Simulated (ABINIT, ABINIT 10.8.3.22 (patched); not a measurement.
# RbCl (Pm-3m): changed settings of a GW run in ABINIT

Aim: change inputs of a GW run on RbCl (Pm-3m) and see what moves.

Calculated with ABINIT 10.8.3.22 (patched build); LDA and many-body steps on it, plane waves.

## 1. The structure

It takes space group Pm-3m (No. 221, cubic). The conventional cell has a = 3.936 Å, b = 3.936 Å, c = 3.936 Å, α = 90.00°, β = 90.00°, γ = 90.00°. Nearest to Rb lie 8 Cl at 3.41 Å. Cl has 8 Rb at 3.41 Å nearest. Farther neighbours and most contacts between anions are not listed.

The cell and positions are those that the Materials Project relaxed with its own functionals (PBE, PBE+U or r2SCAN), kept fixed. This is not the form that RbCl usually takes at ambient conditions.

## 2. Screening, 2×2×2 mesh, 54 bands, screening to 122.5 eV

This step: ABINIT 10.8.3.22 (patched build); RPA screening on LDA, plane waves, norm-conserving pseudopotentials.

The RPA dielectric matrix is built and inverted for each q.

Input file run.abi:

```
acell 3*1.0 Angstrom
rprim 
  3.935970510000 0.000000000000 0.000000000000
  0.000000000000 3.935970510000 0.000000000000
  0.000000000000 0.000000000000 3.935970510000
ntypat 2
znucl 37 17
natom 2
typat 1 2
xred 
  0.000000000000 0.000000000000 0.000000000000
  0.500000000000 0.500000000000 0.500000000000
pp_dirpath "pseudos"
pseudos "Rb.upf, Cl.upf"
ecut 24
ngkpt 2 2 2
nshiftk 1
shiftk 0 0 0
kptopt 1
chksymbreak 0
istwfk *1
occopt 1
irdwfk 1
optdriver 3
nband 54
ecuteps 4.5
inclvkb 2
awtr 1
symchi 1
indata_prefix "in"
outdata_prefix "out"
tmpdata_prefix "tmp"
```

The run is started by

```
$ abinit run.abi > log
```

The program printed:

```text
.Version 10.8.3.22 of ABINIT. v10.8.2 released Aug 2026.

 Symmetries : space group Pm -3 m (#221); Bravais cP (primitive cubic)
[... echo of the input left out ...]
== DATASET  1 ==================================================================
-   mpi_nproc: 1, omp_nthreads: -1 (-1 if OMP is not activated)

--- !DatasetInfo
iteration_state: {dtset: 1, }
dimensions: {natom: 2, nkpt: 4, mband: 54, nsppol: 1, nspinor: 1, nspden: 1, mpw: 2360, }
cutoff_energies: {ecut:  24.0, pawecutdg:  -1.0, }
electrons: {nelect:   1.60000000E+01, charge:   0.00000000E+00, occopt:   1.00000000E+00, tsmear:   1.00000000E-02, }

 SCREENING: Calculation of the susceptibility and dielectric matrices

 Based on a program developped by R.W. Godby, V. Olevano, G. Onida, and L. Reining.
 Incorporated in ABINIT by V. Olevano, G.-M. Rignanese, and M. Torrent.
.Using double precision arithmetic ; gwpc =  8

[... cell and pseudopotentials left out ...]
--------------------------------------------------------------------------------

 ==== K-mesh for the wavefunctions ====
 Number of points in the irreducible wedge :     4
[... list of points left out ...]
 Together with 48 symmetry operations and time-reversal symmetry
 yields     8 points in the full Brillouin Zone.

 ==== Q-mesh for the screening function ====
 Number of points in the irreducible wedge :     4
[... list of points left out ...]
 Together with 48 symmetry operations and time-reversal symmetry
 yields     8 points in the full Brillouin Zone.

 setmesh: FFT mesh size selected  =    24x   24x   24
          total number of points  =        13824

 vcoul_init : cutoff-mode = AUXILIARY_FUNCTION
 q-points for optical limit:   1
     1)      0.000010    0.000020    0.000030

- screening: taking advantage of time-reversal symmetry
- Maximum band index for partially occupied states nbvw = 8
- Remaining bands to be divided among processors   nbcw = 46
- Number of bands treated by each node ~46

 Number of electrons calculated from density =   16.0000; Expected =   16.0000
 average of density, n =  0.038884
 r_s =    1.8311
 omega_plasma =   19.0213 [eV]

 calculating chi0 at frequencies [eV] :
  1    0.000000E+00    0.000000E+00
  2    0.000000E+00    1.902127E+01

--------------------------------------------------------------------------------
  q-point number  1        q = ( 0.000000, 0.000000, 0.000000) [r.l.u.]
--------------------------------------------------------------------------------
[... chi0 elements left out ...]
 For q-point:  0.000010 0.000020 0.000030
  dielectric constant =   3.0912
  dielectric constant without local fields =   3.5818

  Average fulfillment of the sum rule on Im[epsilon] for q-point    1 :     63.49  [%]
[... wings left out ...]
  q-point number  2        q = ( 0.500000, 0.000000, 0.000000) [r.l.u.]
--------------------------------------------------------------------------------
[... chi0 elements left out ...]
  Average fulfillment of the sum rule on Im[epsilon] for q-point    2 :     73.98  [%]

 [... 2 further q-points ...]
```

The job ended after 4.7 s (1 MPI rank of Arm Neoverse V1, shared host; peak memory 0.11 GiB).

This step gave:

| Quantity | Value |
| --- | --- |
| ε∞ with local fields, on this mesh, along the program's q direction | 3.091 |
| the same without local fields | 3.582 |
| plasma frequency | 19.02 eV |
| plane waves in the screening matrix | 179 |

Local fields lower ε∞ by 14 %. On a Γ-centred mesh this coarse the value itself is usually too large, while a short band sum pulls it down.

## 3. Base

The self-energy is evaluated for the states that the input lists, and the levels follow from it, in one-shot runs by the linearised quasiparticle equation.

This step: G0W0 on LDA, plane waves, norm-conserving pseudopotentials.

Changes to run.abi since step 2:

```diff
@@ -23,8 +23,17 @@
 irdwfk 1
-optdriver 3
+optdriver 4
 nband 54
+gwcalctyp 0
+ecutsigx 24
+symsigma 1
+nkptgw 2
+kptgw 
+  0.5000000000 0.5000000000 0.0000000000
+  0.0000000000 0.0000000000 0.0000000000
+bdgw 
+  6 10
+  6 11
 ecuteps 4.5
-inclvkb 2
-awtr 1
-symchi 1
+irdscr 1
+ppmodel 1
 indata_prefix "in"
```

The run is started by

```
$ abinit run.abi > log
```

The program printed:

```text
.Version 10.8.3.22 of ABINIT. v10.8.2 released Aug 2026.

 Symmetries : space group Pm -3 m (#221); Bravais cP (primitive cubic)
[... echo of the input left out ...]
== DATASET  1 ==================================================================
-   mpi_nproc: 1, omp_nthreads: -1 (-1 if OMP is not activated)

--- !DatasetInfo
iteration_state: {dtset: 1, }
dimensions: {natom: 2, nkpt: 4, mband: 54, nsppol: 1, nspinor: 1, nspden: 1, mpw: 2360, }
cutoff_energies: {ecut:  24.0, pawecutdg:  -1.0, }
electrons: {nelect:   1.60000000E+01, charge:   0.00000000E+00, occopt:   1.00000000E+00, tsmear:   1.00000000E-02, }

 SIGMA: Calculation of the GW corrections

 Based on a program developped by R.W. Godby, V. Olevano, G. Onida, and L. Reining.
 Incorporated in ABINIT by V. Olevano, G.-M. Rignanese, and M. Torrent.
.Using double precision arithmetic ; gwpc =  8

[... cell and pseudopotentials left out ...]
--------------------------------------------------------------------------------

 ==== K-mesh for the wavefunctions ====
 Number of points in the irreducible wedge :     4
[... list of points left out ...]
 Together with 48 symmetry operations and time-reversal symmetry
 yields     8 points in the full Brillouin Zone.

 ==== Q-mesh for screening function ====
 Number of points in the irreducible wedge :     4
[... list of points left out ...]
 Together with 48 symmetry operations and time-reversal symmetry
 yields     8 points in the full Brillouin Zone.

 vcoul_init : cutoff-mode = AUXILIARY_FUNCTION
 q-points for optical limit:   1
     1)      0.000010    0.000020    0.000030
 setmesh: FFT mesh size selected  =    36x   36x   36
          total number of points  =        46656

 Number of electrons calculated from density =   16.0000; Expected =   16.0000
 average of density, n =  0.038884
 r_s =    1.8311
 omega_plasma =   19.0213 [eV]

 === KS Band Gaps ===
  >>>> For spin  1
   Minimum direct gap =   4.6201 [eV], located at k-point      :   0.0000  0.0000  0.0000
   Fundamental gap    =   4.5235 [eV], Top of valence bands at :   0.5000  0.5000  0.0000
                                       Bottom of conduction at :   0.0000  0.0000  0.0000
 SIGMA fundamental parameters:
 PLASMON POLE MODEL  1
 number of plane-waves for SigmaX                 2325
 number of plane-waves for SigmaC and W            179
 number of plane-waves for wavefunctions          2325
 number of bands                                    54
 number of independent spin polarizations            1
 number of spinorial components                      1
 number of k-points in IBZ                           4
 number of q-points in IBZ                           4
 number of symmetry operations                      48
 number of k-points in BZ                            8
 number of q-points in BZ                            8
 number of frequencies for dSigma/dE                 9
 frequency step for dSigma/dE [eV]                0.25
 number of omega for Sigma on real axis              0
 max omega for Sigma on real axis  [eV]           0.00
 zcut for avoiding poles [eV]                     0.10

 EPSILON^-1 parameters (SCR file):
 dimension of the eps^-1 matrix on file            179
 dimension of the eps^-1 matrix used               179
 number of plane-waves for wavefunctions          2325
 number of bands                                    54
 number of q-points in IBZ                           4
 number of frequencies                               2
 number of real frequencies                          1
 number of imag frequencies                          1

 matrix elements of self-energy operator (all in [eV])

 Perturbative Calculation

--- !SelfEnergy_ee
iteration_state: {dtset: 1, }
kpoint     : [   0.500,    0.500,    0.000, ]
spin       : 1
KS_gap     :    5.838
QP_gap     :    8.727
Delta_QP_KS:    2.889
data: !SigmaeeData |
     Band     E0 <VxcDFT>   SigX SigC(E0)      Z dSigC/dE  Sig(E)    E-E0       E
        6  -1.325 -13.412 -17.767   2.633   0.801  -0.248 -14.792  -1.380  -2.705
        7  -1.325 -13.412 -17.767   2.633   0.801  -0.248 -14.792  -1.380  -2.705
        8  -0.461 -14.135 -18.527   2.700   0.801  -0.249 -15.490  -1.355  -1.816
        9   5.377  -8.187  -3.322  -3.075   0.858  -0.166  -6.652   1.534   6.911
       10   6.177  -8.822  -3.834  -3.058   0.856  -0.168  -7.170   1.652   7.830

--- !SelfEnergy_ee
iteration_state: {dtset: 1, }
kpoint     : [   0.000,    0.000,    0.000, ]
spin       : 1
KS_gap     :    4.620
QP_gap     :    7.368
Delta_QP_KS:    2.748
data: !SigmaeeData |
     Band     E0 <VxcDFT>   SigX SigC(E0)      Z dSigC/dE  Sig(E)    E-E0       E
        6  -0.557 -14.071 -18.435   2.678   0.801  -0.248 -15.422  -1.350  -1.908
        7  -0.557 -14.071 -18.435   2.678   0.801  -0.248 -15.422  -1.350  -1.908
        8  -0.557 -14.071 -18.435   2.678   0.801  -0.248 -15.422  -1.350  -1.908
        9   4.063  -8.425  -3.597  -3.194   0.855  -0.169  -7.028   1.397   5.460
       10   5.467  -8.181  -3.334  -3.003   0.858  -0.165  -6.599   1.582   7.049
       11   5.467  -8.181  -3.334  -3.003   0.858  -0.165  -6.599   1.582   7.049

== END DATASET(S) ==============================================================
================================================================================

 -outvars: echo values of variables after computation  --------
           etotal      0.0000000000E+00
            nband          54
             nkpt           4
          spgroup         221
 [... the other variables as echoed above ...]

 Calculation completed.
```

It took 6.9 s on 1 MPI rank; peak memory 0.13 GiB.

This step gave:

```
G0W0 gap on the points computed              : 7.276 eV
starting gap on the mesh                     : 4.523 eV
k of the valence top                         : 0.5, 0.5, 0
k of the conduction bottom                   : 0, 0, 0
Z at the valence top                         : 0.801
Z at the conduction bottom                   : 0.855
least direct G0W0 gap on the computed points : 7.368 eV
```

The gap on the mesh goes from 4.52 eV to 7.28 eV, a correction of +2.75 eV.

## 4. Coulomb singularity

Changes to run.abi since step 3:

```diff
@@ -38,2 +38,3 @@
 ppmodel 1
+gw_icutcoul 7
 indata_prefix "in"
```

The run is started by

```
$ abinit run.abi > log
```

The program printed:

```text
.Version 10.8.3.22 of ABINIT. v10.8.2 released Aug 2026.

 Symmetries : space group Pm -3 m (#221); Bravais cP (primitive cubic)
[... echo of the input left out ...]
== DATASET  1 ==================================================================
-   mpi_nproc: 1, omp_nthreads: -1 (-1 if OMP is not activated)

--- !DatasetInfo
iteration_state: {dtset: 1, }
dimensions: {natom: 2, nkpt: 4, mband: 54, nsppol: 1, nspinor: 1, nspden: 1, mpw: 2360, }
cutoff_energies: {ecut:  24.0, pawecutdg:  -1.0, }
electrons: {nelect:   1.60000000E+01, charge:   0.00000000E+00, occopt:   1.00000000E+00, tsmear:   1.00000000E-02, }

 SIGMA: Calculation of the GW corrections

 Based on a program developped by R.W. Godby, V. Olevano, G. Onida, and L. Reining.
 Incorporated in ABINIT by V. Olevano, G.-M. Rignanese, and M. Torrent.
.Using double precision arithmetic ; gwpc =  8

[... cell and pseudopotentials left out ...]
--------------------------------------------------------------------------------

 ==== K-mesh for the wavefunctions ====
 Number of points in the irreducible wedge :     4
[... list of points left out ...]
 Together with 48 symmetry operations and time-reversal symmetry
 yields     8 points in the full Brillouin Zone.

 ==== Q-mesh for screening function ====
 Number of points in the irreducible wedge :     4
[... list of points left out ...]
 Together with 48 symmetry operations and time-reversal symmetry
 yields     8 points in the full Brillouin Zone.

 vcoul_init : cutoff-mode = AUX_GB
 q-points for optical limit:   1
     1)      0.000010    0.000020    0.000030
 setmesh: FFT mesh size selected  =    36x   36x   36
          total number of points  =        46656

 Number of electrons calculated from density =   16.0000; Expected =   16.0000
[...]
number of omega for Sigma on real axis              0
 max omega for Sigma on real axis  [eV]           0.00
 zcut for avoiding poles [eV]                     0.10

 EPSILON^-1 parameters (SCR file):
 dimension of the eps^-1 matrix on file            179
 dimension of the eps^-1 matrix used               179
 number of plane-waves for wavefunctions          2325
 number of bands                                    54
 number of q-points in IBZ                           4
 number of frequencies                               2
 number of real frequencies                          1
 number of imag frequencies                          1

 matrix elements of self-energy operator (all in [eV])

 Perturbative Calculation

--- !SelfEnergy_ee
iteration_state: {dtset: 1, }
kpoint     : [   0.500,    0.500,    0.000, ]
spin       : 1
KS_gap     :    5.838
QP_gap     :    8.702
Delta_QP_KS:    2.864
data: !SigmaeeData |
     Band     E0 <VxcDFT>   SigX SigC(E0)      Z dSigC/dE  Sig(E)    E-E0       E
        6  -1.325 -13.412 -17.639   2.590   0.803  -0.246 -14.726  -1.315  -2.639
        7  -1.325 -13.412 -17.639   2.590   0.803  -0.246 -14.726  -1.315  -2.639
        8  -0.461 -14.135 -18.400   2.656   0.802  -0.247 -15.425  -1.290  -1.751
[...]
--- !SelfEnergy_ee
iteration_state: {dtset: 1, }
kpoint     : [   0.000,    0.000,    0.000, ]
spin       : 1
KS_gap     :    4.620
QP_gap     :    7.342
Delta_QP_KS:    2.722
data: !SigmaeeData |
     Band     E0 <VxcDFT>   SigX SigC(E0)      Z dSigC/dE  Sig(E)    E-E0       E
[...]
10   5.467  -8.181  -3.334  -2.960   0.860  -0.163  -6.559   1.623   7.090
       11   5.467  -8.181  -3.334  -2.960   0.860  -0.163  -6.559   1.623   7.090

== END DATASET(S) ==============================================================
================================================================================

 -outvars: echo values of variables after computation  --------
           etotal      0.0000000000E+00
            nband          54
             nkpt           4
          spgroup         221
 [... the other variables as echoed above ...]

 Calculation completed.
```

It took 6.7 s on 1 MPI rank; peak memory 0.13 GiB.

This step gave:

- G0W0 gap on the points computed: 7.251 eV
- starting gap on the mesh: 4.523 eV
- k of the valence top: 0.5, 0.5, 0
- k of the conduction bottom: 0, 0, 0
- Z at the valence top: 0.802
- Z at the conduction bottom: 0.857
- least direct G0W0 gap on the computed points: 7.342 eV

Against G0W0 in ABINIT (2×2×2 mesh, 54 bands, screening to 122.5 eV, Godby-Needs plasmon pole), the gap moves by −0.025 eV.

## 5. Side by side

Times are wall times on 1 MPI rank of Arm Neoverse V1, shared host, good to a factor of about two. A run's time includes the screening step that it read.

```csv
run,mesh,bands,screening cutoff (eV),DFT gap (eV),gap on the mesh (eV),direct (eV),ε∞ used,time
base,2×2×2,54,122.5,4.523,7.276,7.368,3.09,12 s
Coulomb singularity,2×2×2,54,122.5,4.523,7.251,7.342,3.09,11 s
```

## 6. Outcome

```json
{"base": "7.276 eV", "Coulomb singularity": "7.251 eV", "known limits": "not at the basis limit; no spin-orbit coupling; coarse k mesh"}
```

**Reading.** Coulomb singularity: −0.025 eV against base (keys changed: gw_icutcoul). Bands and cutoff are finite, so the gap is not at the basis limit. The miss can reach some tenths of an eV and take either sign; the mesh is an error of its own. In the G0W0 runs levels were corrected at 2 k points alone, so a gap called «on the mesh» is the least over those, and an edge elsewhere would be missed. The 2×2×2 mesh is coarse for this cell, which bears on the long-range parts of exchange and screening. The many-body steps are scalar-relativistic: spin-orbit coupling is not in them.

[Paths, hosts, dates, memory and timing lines, banners, echoed tables and standing remarks are left out of the program output.]

[Logs are printed without paths, hosts, clocks, repeated set-up lines and the standing remarks that a program may print on its own settings, such as how far it seeks lower states.]

[Runs of the session that timed out or met a known fault of the program may be left out.]

[Hosts, paths, dates, database ids (printed as entryN), source tags and the programs' standing remarks are cut or masked in the printed files.]

[G0W0 gaps are taken among the corrected bands and points alone; a level outside them can change the order at an edge.]

[Where the unnamed code stands beside ABINIT at settings called matched, ABINIT's density can come from a denser mesh and the files from another edition; pairs whose starting gaps differed by over 0.03 eV were left out, so agreement reads better than it is.]
